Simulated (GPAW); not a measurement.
**Fe8N (I4/mmm): the Fe K absorption edge**

What does one-electron theory with a core hole give for the Fe K edge of Fe8N (I4/mmm)?

Main program and level: GPAW 26.7.0; X-ray absorption from dipole matrix elements to empty bands, plane-wave PAW LDA.

## 1. The starting structure

The structure is tetragonal, space group I4/mmm (No. 139). Conventional cell: a = 5.708 Å, b = 5.708 Å, c = 6.186 Å, α = 90.00°, β = 90.00°, γ = 90.00°. Nearest to Fe lie 8 Fe at 2.54 Å. Nearest to Fe lie 1 N at 1.95 Å. Nearest to Fe lie 1 N at 1.85 Å. Nearest to N lie 6 Fe at 1.85 to 1.95 Å. Farther neighbours and most contacts between anions are not listed.

## 2. The field without a hole

A plain self-consistent run shows whether there is a gap and which moments survive; both decide the set-up of the core-hole run.

File scf.py:

```python
import numpy as np
from ase import Atoms
from ase.parallel import parprint, paropen
from gpaw import GPAW, PW, FermiDirac, Mixer, MixerDif, setup_paths
from gpaw.test import gen
setup_paths.insert(0, '.')
gen('Fe', name='nch1s', xcname='LDA', corehole=(1, 0, 0), write_xml=True)
from gpaw.mpi import world
world.barrier()

atoms = Atoms('Fe8N',
    cell=[[-2.85418985, 2.85418985, 3.09293611],
     [2.85418985, -2.85418985, 3.09293611],
     [2.85418985, 2.85418985, -3.09293611]],
    scaled_positions=[[0.75, 0.25, 0.5],
     [0.75893183, 0.75893183, 0.51786365],
     [0.75893183, 0.24106817, 0],
     [0.24106817, 0.75893183, 0],
     [0.24106817, 0.24106817, 0.48213635],
     [0.70138723, 0.70138723, 0],
     [0.29861277, 0.29861277, 0],
     [0.25, 0.75, 0.5],
     [0, 0, 0]],
    magmoms=[4.0, 4.0, 4.0, 4.0, 4.0, 4.0, 4.0, 4.0, 0.0],
    pbc=True)
atoms.calc = calc = GPAW(legacy_gpaw=True, mode=PW(500, force_complex_dtype=True), xc='LDA', setups={0: 'nch1s'},
    kpts={'size': (5, 5, 5), 'gamma': True}, occupations=FermiDirac(0.05),
    charge=0, mixer=MixerDif(0.05, 8, 50), maxiter=150,
    convergence={'density': 0.0001, 'eigenstates': 1e-6}, txt='scf.txt')
energy = atoms.get_potential_energy() + calc.get_reference_energy()
ef = calc.get_fermi_level()
out = dict(energy=energy, fermi=ef, forces=atoms.get_forces().tolist(), magmoms=atoms.get_magnetic_moments().tolist())
parprint(f'all-electron energy {energy:.4f} eV, Fermi level {ef:.4f} eV')
ev = np.array([[calc.get_eigenvalues(k, s) for k in range(len(calc.get_ibz_k_points()))] for s in range(calc.get_number_of_spins())])
out['homo'], out['lumo'], out['counts'] = ev[ev < ef].max(), ev[ev > ef].min(), sorted(set((ev < ef).sum((0, 2)).tolist()))
out['filled'] = (ev[:, 0] < ef).sum(1).tolist()
import json
with paropen('out.json', 'w') as f:
    json.dump(out, f)
```

On the command line:

```
$ OMP_NUM_THREADS=1 mpirun -n 4 gpaw python scf.py
```

Numbers of over 12 decimals in the logs are rounded to 6 here.

The log of the run:

```text
Input parameters:
  convergence: {density: 0.0001,
                eigenstates: 1e-06}
  kpts: {gamma: True,
         size: (5, 5, 5)}
  maxiter: 150
  mixer: {backend: pulay,
          beta: 0.05,
          method: difference,
          nmaxold: 8,
          weight: 50}
  mode: {ecut: 500.0,
         force_complex_dtype: True,
         name: pw}
  occupations: {fixmagmom: False,
                name: fermi-dirac,
                width: 0.05}
  setups: {0: nch1s}

Initialize ...

[... PAW data sets ...]

Reference energy: -277934.389406  # eV

Spin-polarized calculation.
Initial magnetic moment: 32.000000

[... convergence settings ...]
Symmetries present (total): 8
  [... symmetry matrices ...]

125 k-points: 5 x 5 x 5 Monkhorst-Pack grid
18 k-points in the irreducible part of the Brillouin zone
       k-points in crystal coordinates                weights
   0:     0.00000000    0.00000000    0.00000000          1/125
   1:     0.20000000   -0.20000000    0.00000000          4/125
   2:     0.20000000   -0.20000000    0.20000000          4/125
   3:     0.20000000    0.00000000    0.00000000          8/125
   4:     0.20000000    0.20000000   -0.20000000          2/125
   5:     0.40000000   -0.40000000    0.00000000          4/125
   6:     0.40000000   -0.40000000    0.20000000          8/125
   7:     0.40000000   -0.40000000    0.40000000          4/125
   8:     0.40000000   -0.20000000    0.00000000         16/125
   9:     0.40000000   -0.20000000    0.20000000          8/125
          ...
  17:     0.40000000    0.40000000    0.40000000          8/125

Wave functions: Plane wave expansion
  Cutoff energy: 500.000 eV
  Number of coefficients (min, max): 2550, 2587
  Pulay-stress correction: 0.000000 eV/Ang^3 (de/decut=0.000000)
  Using FFTW library
  Wavefunction extrapolation:
    Improved wavefunction reuse through dual PAW basis

Occupation numbers: Fermi-Dirac:
  width: 0.0500  # eV

Eigensolver
   Davidson(niter=2)

Densities:
  Coarse grid: 27*27*27 grid
  Fine grid: 54*54*54 grid
  Total Charge: 0.000000

Density mixing:
  Method: difference
  Backend: pulay
  Linear mixing parameter: 0.05
  old densities: 8
  Width of damping distribution: 1.1
  Damping of long wavelength oscillations: 50

[... Hamiltonian set-up ...]
Number of atoms: 9
Number of atomic orbitals: 76
Number of bands in calculation: 65
Number of valence electrons: 69
Bands to converge: occupied

... initialized

Initializing position-dependent things.

Density initialized from atomic densities
Creating initial wave functions:
  65 bands from LCAO basis set

           Fe
         Fe     Fe
             Fe
           Fe Fe
                  Fe
                Fe
           N

Atomic positions and initial magnetic moments

Positions:
   0 Fe     0.000000    2.854190    1.546468    ( 0.0000,  0.0000,  4.0000)
   1 Fe     1.478081    1.478081    3.092936    ( 0.0000,  0.0000,  4.0000)
   2 Fe    -1.478081    1.478081    3.092936    ( 0.0000,  0.0000,  4.0000)
   3 Fe     1.478081   -1.478081    3.092936    ( 0.0000,  0.0000,  4.0000)
   4 Fe     1.376109    1.376109   -0.000000    ( 0.0000,  0.0000,  4.0000)
   5 Fe     0.000000   -0.000000    4.338692    ( 0.0000,  0.0000,  4.0000)
   6 Fe    -0.000000    0.000000    1.847180    ( 0.0000,  0.0000,  4.0000)
   7 Fe     2.854190    0.000000    1.546468    ( 0.0000,  0.0000,  4.0000)
   8 N      0.000000    0.000000    0.000000    ( 0.0000,  0.0000,  0.0000)

Unit cell:
           periodic     x           y           z      points  spacing
  1. axis:    yes   -2.854190    2.854190    3.092936    27     0.1554
  2. axis:    yes    2.854190   -2.854190    3.092936    27     0.1554
  3. axis:    yes    2.854190    2.854190   -3.092936    27     0.1495

  Lengths:   5.085180   5.085180   5.085180
  Angles:  111.711811 111.711811 105.077386

Effective grid spacing dv^(1/3) = 0.1724

iter:   1   -86.467847                   +32.0450
iter:   2   -88.940690   -0.55  -1.41    +24.8188
iter:   3   -89.336306   -1.47  -1.44    +19.3425
iter:   4   -89.214897   -2.03  -1.52    +19.2376
iter:   5   -89.227774   -2.44  -1.63    +19.0594
iter:   6   -89.355073   -1.60  -1.68    +18.9446
iter:   7   -89.338835   -1.99  -2.15    +18.9207
iter:   8   -89.345680c  -2.30  -2.26    +18.8103
iter:   9   -89.336876c  -2.43  -2.23    +18.6675
iter:  10   -89.331156c  -3.30  -2.44    +18.6901
iter:  11   -89.336794c  -3.32  -2.56    +18.6613
iter:  12   -89.333887c  -3.94  -2.54    +18.6620
iter:  13   -89.330464c  -4.03  -2.61    +18.6538
iter:  14   -89.330869c  -4.54  -2.76    +18.6463
[...]
iter:  25   -89.326610c  -5.21  -3.49    +18.6342
iter:  26   -89.326601c  -5.60  -3.90    +18.6359
iter:  27   -89.326609c  -5.61  -3.99    +18.6365
iter:  28   -89.326596c  -6.24c -4.05c   +18.6365

Converged after 28 iterations.

Dipole moment: (0.000000, -0.000000, 0.000000) |e|*Ang

Total magnetic moment: (0.000000, 0.000000, 18.636489)
Local magnetic moments:
   0 Fe ( 0.000000,  0.000000,  2.743303)
   1 Fe ( 0.000000,  0.000000,  2.247263)
   2 Fe ( 0.000000,  0.000000,  2.247263)
   3 Fe ( 0.000000,  0.000000,  2.247263)
   4 Fe ( 0.000000,  0.000000,  2.247263)
   5 Fe ( 0.000000,  0.000000,  2.028419)
   6 Fe ( 0.000000,  0.000000,  2.028419)
   7 Fe ( 0.000000,  0.000000,  2.743303)
   8 N  ( 0.000000,  0.000000, -0.032129)

Energy contributions relative to reference atoms: (reference = -277934.389406)

Kinetic:        +51.909873
Potential:      -43.661114
External:        +0.000000
XC:             -97.913616
Entropy (-ST):   -0.062201
Local:           +0.369361
SIC:             +0.000000
--------------------------
Free energy:    -89.357696
Extrapolated:   -89.326596

Spin contamination: 0.278342 electrons
Showing only first 2 kpts
                      Up                     Down
 Kpt  Band  Eigenvalues  Occupancy  Eigenvalues  Occupancy
  0    32      8.37306    1.00000     10.82392    0.00000
  0    33      8.46027    1.00000     10.87381    0.00000
  0    34      8.48768    1.00000     10.95507    0.00000
  0    35      8.54771    1.00000     10.99528    0.00000

  1    32      8.35758    1.00000     10.80416    0.00000
  1    33      8.41989    1.00000     10.80873    0.00000
  1    34      8.42705    1.00000     10.87931    0.00000
  1    35      8.53071    1.00000     11.00136    0.00000

Fermi level: 9.54777

No gap
No difference between direct/indirect transitions

Forces in eV/Ang:
  0 Fe    0.00000    0.00000    0.00000
  1 Fe    0.05447    0.05447    0.00000
  2 Fe   -0.05447    0.05447   -0.00000
  3 Fe    0.05447   -0.05447    0.00000
  4 Fe   -0.05447   -0.05447    0.00000
  5 Fe    0.00000   -0.00000    0.51264
  6 Fe    0.00000   -0.00000   -0.51264
  7 Fe    0.00000    0.00000   -0.00000
  8 N    -0.00000    0.00000    0.00000
Scalar-relativistic atomic LDA calculation for Fe (Iron, Z=26)
Core hole in 1s state (1s occupation: 2.0)
600 radial gridpoints.
|------------------------------------------------|
|------------------------------------------------|
[... the atom generator's iteration count ...]

Energy contributions:
-------------------------
Kinetic:    +1284.264080
XC:           -53.235167
Potential:  -2501.009771
-------------------------
Total:      -1269.980858

state      eigenvalue         ekin         rmax
-----------------------------------------------
1s^2.0 :  -256.537163   333.052433        0.038
2s^2.0 :   -30.049693    60.753742        0.223
2p^6.0 :   -25.651450    59.336601        0.180
3s^2.0 :    -3.435663    13.232265        0.701
3p^6.0 :    -2.202535    11.546501        0.712
3d^6.0 :    -0.284898     7.086297        0.707
4s^2.0 :    -0.201423     1.185406        2.391
4p^0.0 :    -0.052601     0.544936        3.296
-----------------------------------------------
(units: Bohr and Hartree)

Generating PAW setup
Kinetic energy of the core from tauc = 1248.722333
Cutoffs:
rc(s)=2.200
rc(p)=2.000
rc(d)=2.000
rc(vbar)=1.800
rc(comp)=2.000
rc(nct)=2.200

Kinetic energy of the core states: 1239.375486
Charge: 0.0
Core electrons: 18.0
Valence electrons: 8.0
Pseudo-core charge: 0.898909
Shape function alpha=2.500
Pseudo-electron charge 4.996357
state    eigenvalue         norm
--------------------------------
4s(2) :    -0.201423     1.027602
*s    :     0.798577
4p(0) :    -0.052601     0.991270
*p    :     0.947399
3d(6) :    -0.284898     0.340374
*d    :     0.715102
--------------------------------

Diagonalizing with gridspacing h=0.050

state   all-electron     PAW
-------------------------------
4s:      -0.201423    -0.201507
4p:      -0.052601    -0.052622
3d:      -0.284898    -0.285412
*f:                    0.070434
-------------------------------
all-electron energy -278023.7160 eV, Fermi level 9.5478 eV
```

It took 68 s on 4 MPI ranks of AMD EPYC 7R13 (Zen 3), shared host; peak memory 0.41 GiB.

The mesh shows no gap, so the system is treated as a metal and the core electron is put at the Fermi level (neutral cell).

Site moments (μB): 2.74, 2.25, 2.25, 2.25, 2.25, 2.03, 2.03, 2.74, -0.03.

## 3. Supercell without a hole, the energy reference

The photon energy needs a difference of total energies, so the cell and mesh of the coming hole run are first run without a hole.

Changes to scf.py since step 2:

```diff
@@ -10,19 +10,28 @@
 
-atoms = Atoms('Fe8N',
-    cell=[[-2.85418985, 2.85418985, 3.09293611],
-     [2.85418985, -2.85418985, 3.09293611],
-     [2.85418985, 2.85418985, -3.09293611]],
-    scaled_positions=[[0.75, 0.25, 0.5],
-     [0.75893183, 0.75893183, 0.51786365],
+atoms = Atoms('Fe16N2',
+    cell=[[0, 5.7083797, 0],
+     [5.7083797, 0, 0],
+     [0, 0, -6.18587222]],
+    scaled_positions=[[0.5, 0, 0.75],
+     [0, 0.5, 0.25],
+     [0.25893183, 0.25893183, 0.5],
+     [0.75893183, 0.75893183, 0],
+     [0.25893183, 0.74106817, 0.5],
      [0.75893183, 0.24106817, 0],
+     [0.74106817, 0.25893183, 0.5],
      [0.24106817, 0.75893183, 0],
-     [0.24106817, 0.24106817, 0.48213635],
-     [0.70138723, 0.70138723, 0],
-     [0.29861277, 0.29861277, 0],
-     [0.25, 0.75, 0.5],
-     [0, 0, 0]],
-    magmoms=[4.0, 4.0, 4.0, 4.0, 4.0, 4.0, 4.0, 4.0, 0.0],
+     [0.24106817, 0.24106817, 0],
+     [0.74106817, 0.74106817, 0.5],
+     [0, 0, 0.29861277],
+     [0.5, 0.5, 0.79861277],
+     [0, 0, 0.70138723],
+     [0.5, 0.5, 0.20138723],
+     [0, 0.5, 0.75],
+     [0.5, 0, 0.25],
+     [0, 0, 0],
+     [0.5, 0.5, 0.5]],
+    magmoms=[4.0, 4.0, 4.0, 4.0, 4.0, 4.0, 4.0, 4.0, 4.0, 4.0, 4.0, 4.0, 4.0, 4.0, 4.0, 4.0, 0.0, 0.0],
     pbc=True)
 atoms.calc = calc = GPAW(legacy_gpaw=True, mode=PW(500, force_complex_dtype=True), xc='LDA', setups={0: 'nch1s'},
-    kpts={'size': (5, 5, 5), 'gamma': True}, occupations=FermiDirac(0.05),
+    kpts={'size': (3, 3, 3), 'gamma': True}, occupations=FermiDirac(0.1),
     charge=0, mixer=MixerDif(0.05, 8, 50), maxiter=150,
```

The log of the run:

```text
Input parameters:
  convergence: {density: 0.0001,
                eigenstates: 1e-06}
  kpts: {gamma: True,
         size: (3, 3, 3)}
  maxiter: 150
  mixer: {backend: pulay,
          beta: 0.05,
          method: difference,
          nmaxold: 8,
          weight: 50}
  mode: {ecut: 500.0,
         force_complex_dtype: True,
         name: pw}
  occupations: {fixmagmom: False,
                name: fermi-dirac,
[...]
*s    :     0.798577
4p(0) :    -0.052601     0.991270
*p    :     0.947399
3d(6) :    -0.284898     0.340374
*d    :     0.715102
--------------------------------

Diagonalizing with gridspacing h=0.050

state   all-electron     PAW
-------------------------------
4s:      -0.201423    -0.201507
4p:      -0.052601    -0.052622
3d:      -0.284898    -0.285412
*f:                    0.070434
-------------------------------
all-electron energy -556047.3871 eV, Fermi level 9.5278 eV
[key lines of the parts left out:]
Converged after 29 iterations.
Dipole moment: (-0.000000, -0.000000, 0.000000) |e|*Ang
Free energy:   -178.861564
Fermi level: 9.52784
```

Wall time 1.7 min (4 MPI ranks); peak memory 0.62 GiB; 6.8 min of CPU time.

Reference energy: -556047.387 eV with the cores included.

(Continued in part 2 of 4.)

[Banner, clock and machine lines of the logs are left out without a mark of their own.]

[Logs are printed without paths, hosts, clocks, repeated set-up lines and the standing remarks that a program may print on its own settings, such as how far it seeks lower states.]

[Hosts, paths, dates, database ids (printed as entryN), source tags and the programs' standing remarks are cut or masked in the printed files.]

[Lists of maxima count a maximum above −3 eV only where it reaches 4 % of the highest in the window and stands out from its surroundings by 2 % of it (1.5 % where it reaches 55 %); shoulders and weaker maxima are passed over, and of the rest the first, up to two pre-edge ones and the few strongest are named.]
